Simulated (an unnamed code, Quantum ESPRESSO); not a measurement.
# Mode couplings of MnPd (Pm-3m) in a second program, part 2 of 5

Each step names its level of theory.

So far. Step 2 (Relaxing cell and atoms): The largest force is now zero by symmetry and the largest stress component 0.0072 GPa. Step 3 (Second program, ground state): With these potentials, mesh and smearing the cell is at 0.26 GPa. The relaxed cell has a = 3.070 Å (conventional setting).

## (4) Phonons and couplings with ph.x: Fermi–Dirac smearing of 0.1 eV

Level of this step: DFT PBEsol, scalar-relativistic, plane waves, GBRV ultrasoft pseudopotentials (Quantum ESPRESSO).

ph.x gives each mode's frequency and linewidth; λ of a mode follows from Gaussian double-delta sums over the k mesh, here at four widths.

Contents of ph.in:

```
phonons and couplings
&INPUTPH
  prefix          = 'x'
  outdir          = './tmp'
  tr2_ph          = 1.0d-15
  fildyn          = 'x.dyn'
  fildvscf        = 'dvscf'
  ldisp           = .true.
  nq1             = 2
  nq2             = 2
  nq3             = 2
  electron_phonon = 'simple'
  el_ph_ngauss    = 0
  el_ph_sigma     = 0.00734986
  el_ph_nsigma    = 4
  alpha_mix(1)    = 0.5
  amass(1)        = 54.938
  amass(2)        = 106.42
/
```

On the command line:

```console
$ OMP_NUM_THREADS=1 mpirun -n 4 ph.x -nk 4 -in ph.in > ph.x.log
```

Log:

```text
[banner, memory and clock lines left out]
Program PHONON v.7.5

     ./tmp/x.save/

     IMPORTANT: XC functional enforced from input :
     Exchange-correlation= PBESOL
                           (   1   4  10   8   0   0   0)
     Any further DFT definition will be discarded
     Please, verify this is what you really want

     G-vector sticks info

     Check: negative core charge=   -0.000023

     negative rho (up, down):  3.703E-02 3.675E-02
     Reading collected, re-writing distributed wavefunctions in ./tmp/

     Dynamical matrices for ( 2, 2, 2)  uniform grid of q-points
     (   4 q-points):
       N         xq(1)         xq(2)         xq(3)
       1   0.000000000   0.000000000   0.000000000
       2   0.000000000   0.000000000  -0.500000000
       3   0.000000000  -0.500000000  -0.500000000
       4  -0.500000000  -0.500000000  -0.500000000

     Number and degeneracy of irreps per q-point
       N         xq(1)         xq(2)         xq(3)   N irreps
       1   0.000000000   0.000000000   0.000000000       2
        3   3
       2   0.000000000   0.000000000  -0.500000000       4
        1   2   1   2
       3   0.000000000  -0.500000000  -0.500000000       4
        1   1   2   2
       4  -0.500000000  -0.500000000  -0.500000000       2
        3   3

     Saving dvscf to file. Distribute only q points, not irreducible representations.

     Calculation of q =    0.0000000   0.0000000   0.0000000

     phonons and couplings

     bravais-lattice index     =            1
     lattice parameter (alat)  =       5.8021  a.u.
     unit-cell volume          =     195.3236 (a.u.)^3
     number of atoms/cell      =            2
     number of atomic types    =            2
     kinetic-energy cut-off    =      52.0000  Ry
     charge density cut-off    =     416.0000  Ry
     convergence threshold     =      1.0E-15
     beta                      =       0.5000
     number of iterations used =            4
     Exchange-correlation= PBESOL
                           (   1   4  10   8   0   0   0)

     celldm(1)=    5.80210  celldm(2)=    0.00000  celldm(3)=    0.00000
     celldm(4)=    0.00000  celldm(5)=    0.00000  celldm(6)=    0.00000

     crystal axes: (cart. coord. in units of alat)
               a(1) = (  1.0000  0.0000  0.0000 )
               a(2) = (  0.0000  1.0000  0.0000 )
               a(3) = (  0.0000  0.0000  1.0000 )

     reciprocal axes: (cart. coord. in units 2 pi/alat)
               b(1) = (  1.0000  0.0000  0.0000 )
               b(2) = (  0.0000  1.0000  0.0000 )
               b(3) = (  0.0000  0.0000  1.0000 )

     Atoms inside the unit cell:

     Cartesian axes

     site n.  atom      mass           positions (alat units)
        1  Mn     54.9380   tau(    1) = (    0.00000    0.00000    0.00000  )
        2  Pd    106.4200   tau(    2) = (    0.50000    0.50000    0.50000  )

     Computing dynamical matrix for
                    q = (   0.0000000   0.0000000   0.0000000 )

     49 Sym.Ops. (with q -> -q+G )

     G cutoff =  354.7345  (  28017 G-vectors)     FFT grid: ( 40, 40, 40)
     G cutoff =  177.3672  (   9843 G-vectors)  smooth grid: ( 27, 27, 27)

     number of k points=    40  Fermi-Dirac smearing, width (Ry)=  0.0073

     PseudoPot. # 1 for Mn read from file:
     ./pseudo/Mn.upf
     Pseudo is Ultrasoft + core correction, Zval = 15.0
     Using radial grid of  859 points,  6 beta functions with:
                l(1) =   0
                l(2) =   0
                l(3) =   1
                l(4) =   1
                l(5) =   2
                l(6) =   2
     Q(r) pseudized with  8 coefficients,  rinner =    0.950   0.950   0.950
                                                       0.950   0.950

     PseudoPot. # 2 for Pd read from file:
     ./pseudo/Pd.upf
     Pseudo is Ultrasoft + core correction, Zval = 16.0
     Using radial grid of  887 points,  6 beta functions with:
                l(1) =   0
                l(2) =   0
                l(3) =   1
                l(4) =   1
                l(5) =   2
                l(6) =   2
     Q(r) pseudized with  8 coefficients,  rinner =    1.130   1.130   1.130
                                                       1.130   1.130

     Mode symmetry, O_h (m-3m)  point group:

     Atomic displacements:
     There are    2 irreducible representations

     Representation     1      3 modes -  To be done

     Representation     2      3 modes -  To be done

     Alpha used in Ewald sum =   2.8000

     negative rho (up, down):  3.703E-02 3.675E-02

     Representation #   1 modes #   1   2   3

     Self-consistent Calculation

     Pert. #  1: Fermi energy shift (Ry) =     0.0000E+00     0.0000E+00
     Pert. #  2: Fermi energy shift (Ry) =     0.0000E+00     0.0000E+00
     Pert. #  3: Fermi energy shift (Ry) =     0.0000E+00     0.0000E+00

      thresh= 1.000E-02 alpha_mix =  0.500 |ddv_scf|^2 =  2.874E-06

     Pert. #  1: Fermi energy shift (Ry) =     0.0000E+00     0.0000E+00
     Pert. #  2: Fermi energy shift (Ry) =     0.0000E+00     0.0000E+00
     Pert. #  3: Fermi energy shift (Ry) =     0.0000E+00     0.0000E+00

      thresh= 1.695E-04 alpha_mix =  0.500 |ddv_scf|^2 =  2.670E-08

     Pert. #  1: Fermi energy shift (Ry) =     0.0000E+00     0.0000E+00
     Pert. #  2: Fermi energy shift (Ry) =     0.0000E+00     0.0000E+00
     Pert. #  3: Fermi energy shift (Ry) =     0.0000E+00     0.0000E+00

      thresh= 1.634E-05 alpha_mix =  0.500 |ddv_scf|^2 =  2.531E-09

     Pert. #  1: Fermi energy shift (Ry) =     0.0000E+00     0.0000E+00
     Pert. #  2: Fermi energy shift (Ry) =     0.0000E+00     0.0000E+00
     Pert. #  3: Fermi energy shift (Ry) =     0.0000E+00     0.0000E+00

      thresh= 5.031E-06 alpha_mix =  0.500 |ddv_scf|^2 =  4.764E-11

     Pert. #  1: Fermi energy shift (Ry) =     0.0000E+00     0.0000E+00
     Pert. #  2: Fermi energy shift (Ry) =     0.0000E+00     0.0000E+00
     Pert. #  3: Fermi energy shift (Ry) =     0.0000E+00     0.0000E+00

      thresh= 6.902E-07 alpha_mix =  0.500 |ddv_scf|^2 =  7.977E-13

     Pert. #  1: Fermi energy shift (Ry) =     0.0000E+00     0.0000E+00
[...]
thresh= 8.931E-08 alpha_mix =  0.500 |ddv_scf|^2 =  4.467E-14

[...]
thresh= 2.113E-08 alpha_mix =  0.500 |ddv_scf|^2 =  9.648E-15

[...]
thresh= 9.823E-09 alpha_mix =  0.500 |ddv_scf|^2 =  3.865E-16

     End of self-consistent calculation

     Convergence has been achieved

     Representation #   2 modes #   4   5   6

     Self-consistent Calculation

[...]
thresh= 1.000E-02 alpha_mix =  0.500 |ddv_scf|^2 =  3.516E-06

[...]
k = 0.1667 0.1667 0.3333 (  1235 PWs)   bands (ev):

[...]
k = 0.1667 0.1667-0.5000 (  1250 PWs)   bands (ev):

[...]
k = 0.1667 0.3333 0.3333 (  1237 PWs)   bands (ev):

[...]
k =-0.3333-0.1667-0.1667 (  1235 PWs)   bands (ev):

[...]
k = 0.1667 0.3333-0.5000 (  1230 PWs)   bands (ev):

[...]
k =-0.3333-0.1667-1.0000 (  1231 PWs)   bands (ev):

[...]
k = 0.1667-0.5000-0.5000 (  1232 PWs)   bands (ev):

[...]
k =-0.3333-1.0000-1.0000 (  1233 PWs)   bands (ev):

[...]
k = 0.3333 0.3333 0.3333 (  1229 PWs)   bands (ev):

[...]
k =-0.1667-0.1667-0.1667 (  1244 PWs)   bands (ev):

[...]
k = 0.3333 0.3333-0.5000 (  1232 PWs)   bands (ev):

[...]
31.6405  42.5784

          k =-0.1667-0.1667-1.0000 (  1253 PWs)   bands (ev):

[...]
36.6242  38.0260

          k = 0.3333-0.5000-0.5000 (  1244 PWs)   bands (ev):

[...]
28.8478  44.2657

          k =-0.1667-1.0000-1.0000 (  1253 PWs)   bands (ev):

[...]
12.6907  12.7843  14.7452  14.7452  14.9675  18.2955  18.6162  19.2461
    19.2461  19.5981  23.6855  26.9888  26.9888  33.0434  33.5375  36.3778
    37.2128  37.5800

          k =-0.5000-0.5000-0.5000 (  1208 PWs)   bands (ev):

   -59.2878 -33.0241 -33.0241 -33.0241 -28.2753 -28.2753 -28.2753  12.9606
    12.9606  12.9606  16.1163  16.1163  16.4327  16.4327  16.4327  19.9446
    19.9446  25.9093  25.9343  25.9343  25.9343  26.1384  26.1384  26.1384
    26.2712  48.8699

          k =-1.0000-1.0000-1.0000 (  1237 PWs)   bands (ev):

   -59.2984 -32.9726 -32.9726 -32.9726 -28.2286 -28.2286 -28.2286   9.5611
    12.5152  12.5152  14.8741  14.8741  14.8741  18.5582  18.5582  19.7316
    19.7316  19.7316  25.7994  25.7994  25.7994  33.1239  33.1239  34.9185
    37.3440  37.3440

     the Fermi energy is    17.2108 ev

     Writing config to output data dir ./tmp/_ph0/x.q_4/x.save/ :
     XML data file

     phonons and couplings

     bravais-lattice index     =            1
     lattice parameter (alat)  =       5.8021  a.u.
     unit-cell volume          =     195.3236 (a.u.)^3
     number of atoms/cell      =            2
     number of atomic types    =            2
     kinetic-energy cut-off    =      52.0000  Ry
     charge density cut-off    =     416.0000  Ry
     convergence threshold     =      1.0E-15
     beta                      =       0.5000
     number of iterations used =            4
     Exchange-correlation= PBESOL
                           (   1   4  10   8   0   0   0)

     celldm(1)=    5.80210  celldm(2)=    0.00000  celldm(3)=    0.00000
     celldm(4)=    0.00000  celldm(5)=    0.00000  celldm(6)=    0.00000

     crystal axes: (cart. coord. in units of alat)
               a(1) = (  1.0000  0.0000  0.0000 )
               a(2) = (  0.0000  1.0000  0.0000 )
               a(3) = (  0.0000  0.0000  1.0000 )

     reciprocal axes: (cart. coord. in units 2 pi/alat)
               b(1) = (  1.0000  0.0000  0.0000 )
               b(2) = (  0.0000  1.0000  0.0000 )
               b(3) = (  0.0000  0.0000  1.0000 )

     Atoms inside the unit cell:

     Cartesian axes

     site n.  atom      mass           positions (alat units)
        1  Mn     54.9380   tau(    1) = (    0.00000    0.00000    0.00000  )
        2  Pd    106.4200   tau(    2) = (    0.50000    0.50000    0.50000  )

     Computing dynamical matrix for
                    q = (  -0.5000000  -0.5000000  -0.5000000 )

     49 Sym.Ops. (with q -> -q+G )

     G cutoff =  354.7345  (  28017 G-vectors)     FFT grid: ( 40, 40, 40)
     G cutoff =  177.3672  (   9843 G-vectors)  smooth grid: ( 27, 27, 27)

     number of k points=    80  Fermi-Dirac smearing, width (Ry)=  0.0073

     PseudoPot. # 1 for Mn read from file:
     ./pseudo/Mn.upf
     Pseudo is Ultrasoft + core correction, Zval = 15.0
     Using radial grid of  859 points,  6 beta functions with:
[...]
l(5) =   2
                l(6) =   2
     Q(r) pseudized with  8 coefficients,  rinner =    0.950   0.950   0.950
                                                       0.950   0.950

     PseudoPot. # 2 for Pd read from file:
     ./pseudo/Pd.upf
     Pseudo is Ultrasoft + core correction, Zval = 16.0
     Using radial grid of  887 points,  6 beta functions with:
                l(1) =   0
                l(2) =   0
                l(3) =   1
                l(4) =   1
                l(5) =   2
                l(6) =   2
     Q(r) pseudized with  8 coefficients,  rinner =    1.130   1.130   1.130
                                                       1.130   1.130

     Mode symmetry, O_h (m-3m)  point group:

     Atomic displacements:
     There are    2 irreducible representations

     Representation     1      3 modes -  To be done

     Representation     2      3 modes -  To be done

     Alpha used in Ewald sum =   2.8000

     negative rho (up, down):  3.703E-02 3.675E-02

     Representation #   1 modes #   1   2   3

     Self-consistent Calculation

[...]
End of self-consistent calculation

     Convergence has been achieved

     Representation #   2 modes #   4   5   6

     Self-consistent Calculation

      thresh= 1.000E-02 alpha_mix =  0.500 |ddv_scf|^2 =  6.915E-06

      thresh= 2.630E-04 alpha_mix =  0.500 |ddv_scf|^2 =  7.469E-08

      thresh= 2.733E-05 alpha_mix =  0.500 |ddv_scf|^2 =  6.261E-09

      thresh= 7.913E-06 alpha_mix =  0.500 |ddv_scf|^2 =  9.325E-11

      thresh= 9.657E-07 alpha_mix =  0.500 |ddv_scf|^2 =  9.657E-13

      thresh= 9.827E-08 alpha_mix =  0.500 |ddv_scf|^2 =  5.728E-14

      thresh= 2.393E-08 alpha_mix =  0.500 |ddv_scf|^2 =  2.388E-15

      thresh= 4.887E-09 alpha_mix =  0.500 |ddv_scf|^2 =  9.142E-17

     End of self-consistent calculation

     Convergence has been achieved

     Number of q in the star =    1
     List of q in the star:
          1  -0.500000000  -0.500000000  -0.500000000

     Diagonalizing the dynamical matrix

     q = (   -0.500000000  -0.500000000  -0.500000000 )

 **************************************************************************
     freq (    1) =       3.712249 [THz] =     123.827289 [cm-1]
     freq (    2) =       3.712249 [THz] =     123.827289 [cm-1]
     freq (    3) =       3.712249 [THz] =     123.827289 [cm-1]
     freq (    4) =       6.407800 [THz] =     213.741198 [cm-1]
     freq (    5) =       6.407800 [THz] =     213.741198 [cm-1]
     freq (    6) =       6.407800 [THz] =     213.741198 [cm-1]
 **************************************************************************

     Mode symmetry, O_h (m-3m)  point group:

     freq (   1-   3) =        123.8  [cm-1]   --> T_2g G_25' G_5+
     freq (   4-   6) =        213.7  [cm-1]   --> T_1u G_15  G_4-

     Gaussian Broadening:   0.007 Ry, ngauss=   0
     DOS = 15.045583 states/spin/Ry/Unit Cell at Ef= 17.182848 eV
     double delta at Ef =885.683941
[...]
Gaussian Broadening:   0.015 Ry, ngauss=   0
     DOS = 10.729634 states/spin/Ry/Unit Cell at Ef= 17.203290 eV
     double delta at Ef =417.684734
[...]
Gaussian Broadening:   0.022 Ry, ngauss=   0
     DOS =  9.098787 states/spin/Ry/Unit Cell at Ef= 17.222969 eV
     double delta at Ef =285.080905
[...]
lambda(    5)=  0.0261   gamma=    9.31 GHz
     lambda(    6)=  0.0261   gamma=    9.31 GHz

     Gaussian Broadening:   0.029 Ry, ngauss=   0
     DOS =  8.535531 states/spin/Ry/Unit Cell at Ef= 17.242222 eV
     double delta at Ef =241.406058
     lambda(    1)=  0.1589   gamma=   17.84 GHz
     lambda(    2)=  0.1589   gamma=   17.84 GHz
     lambda(    3)=  0.1589   gamma=   17.84 GHz
     lambda(    4)=  0.0318   gamma=   10.63 GHz
     lambda(    5)=  0.0318   gamma=   10.63 GHz
     lambda(    6)=  0.0318   gamma=   10.63 GHz
```

Numbers from this step:

* highest frequency, solved or plainly interpolated: 237.5 cm⁻¹
* omega log against width: 17.64, 17.61, 17.26, 16.83 meV, at widths 0.1 to 0.4 eV

As ph.x prints them, no sum rule imposed; at the zone centre the sum is no linewidth. Double-delta sums:

```csv
q1,q2,q3,star,mode,omega (meV),"lambda_q, sigma 0.1 eV","lambda_q, sigma 0.2 eV","lambda_q, sigma 0.3 eV","lambda_q, sigma 0.4 eV",half width at sigma 0.2 (meV)
0,0,0,1,1,1.537,0,0,0,0,4.14e-4
0,0,0,1,2,1.537,0,0,0,0,4.14e-4
0,0,0,1,3,1.537,0,0,0,0,4.14e-4
0,0,0,1,4,25.84,8.00e-4,0.0164,0.0245,0.0261,0.02713
0,0,0,1,5,25.84,8.00e-4,0.0164,0.0245,0.0261,0.02713
0,0,0,1,6,25.84,8.00e-4,0.0164,0.0245,0.0261,0.02713
0,0,-0.5,3,1,14.93,0.1877,0.0882,0.0704,0.0636,0.04872
0,0,-0.5,3,2,14.93,0.1877,0.0882,0.0704,0.0636,0.04872
0,0,-0.5,3,3,18.95,0.0073,0.014,0.0123,0.0103,0.01245
0,0,-0.5,3,4,22.38,0.2516,0.0875,0.0491,0.0355,0.1085
0,0,-0.5,3,5,22.38,0.2516,0.0875,0.0491,0.0355,0.1085
0,0,-0.5,3,6,29.45,0.0853,0.1308,0.1117,0.0881,0.2811
0,-0.5,-0.5,3,1,9.548,0.0574,0.0534,0.066,0.0739,0.01208
0,-0.5,-0.5,3,2,9.548,0.0574,0.0534,0.066,0.0739,0.01208
0,-0.5,-0.5,3,3,14.46,0.001,0.0158,0.0281,0.0371,0.008189
0,-0.5,-0.5,3,4,21.38,1.00e-4,0.0137,0.024,0.0266,0.01547
0,-0.5,-0.5,3,5,29.35,0.0089,0.0185,0.0241,0.025,0.03941
0,-0.5,-0.5,3,6,29.35,0.0089,0.0185,0.0241,0.025,0.03941
-0.5,-0.5,-0.5,1,1,15.35,0.3618,0.297,0.2106,0.1589,0.1734
-0.5,-0.5,-0.5,1,2,15.35,0.3618,0.297,0.2106,0.1589,0.1734
-0.5,-0.5,-0.5,1,3,15.35,0.3618,0.297,0.2106,0.1589,0.1734
-0.5,-0.5,-0.5,1,4,26.5,0.0246,0.0153,0.0261,0.0318,0.02655
-0.5,-0.5,-0.5,1,5,26.5,0.0246,0.0153,0.0261,0.0318,0.02655
-0.5,-0.5,-0.5,1,6,26.5,0.0246,0.0153,0.0261,0.0318,0.02655
```

Mean over the q mesh without its centre; few wavevectors enter, so none of the widths can be taken as converged. Table of coupling constant λ, lambda by Gaussian width:

```csv
Gaussian width (eV),"coupling constant λ, lambda"
0.100,0.639
0.200,0.421
0.300,0.357
0.400,0.321
```

λ runs from 0.639 at 0.1 eV to 0.321 at 0.4 eV.

(Continued in part 3 of 5.)

[Logs are printed without paths, hosts, clocks, repeated set-up lines and the standing remarks that a program may print on its own settings, such as how far it seeks lower states.]

[Hosts, paths, dates, database ids (printed as entryN), source tags and the programs' standing remarks are cut or masked in the printed files.]
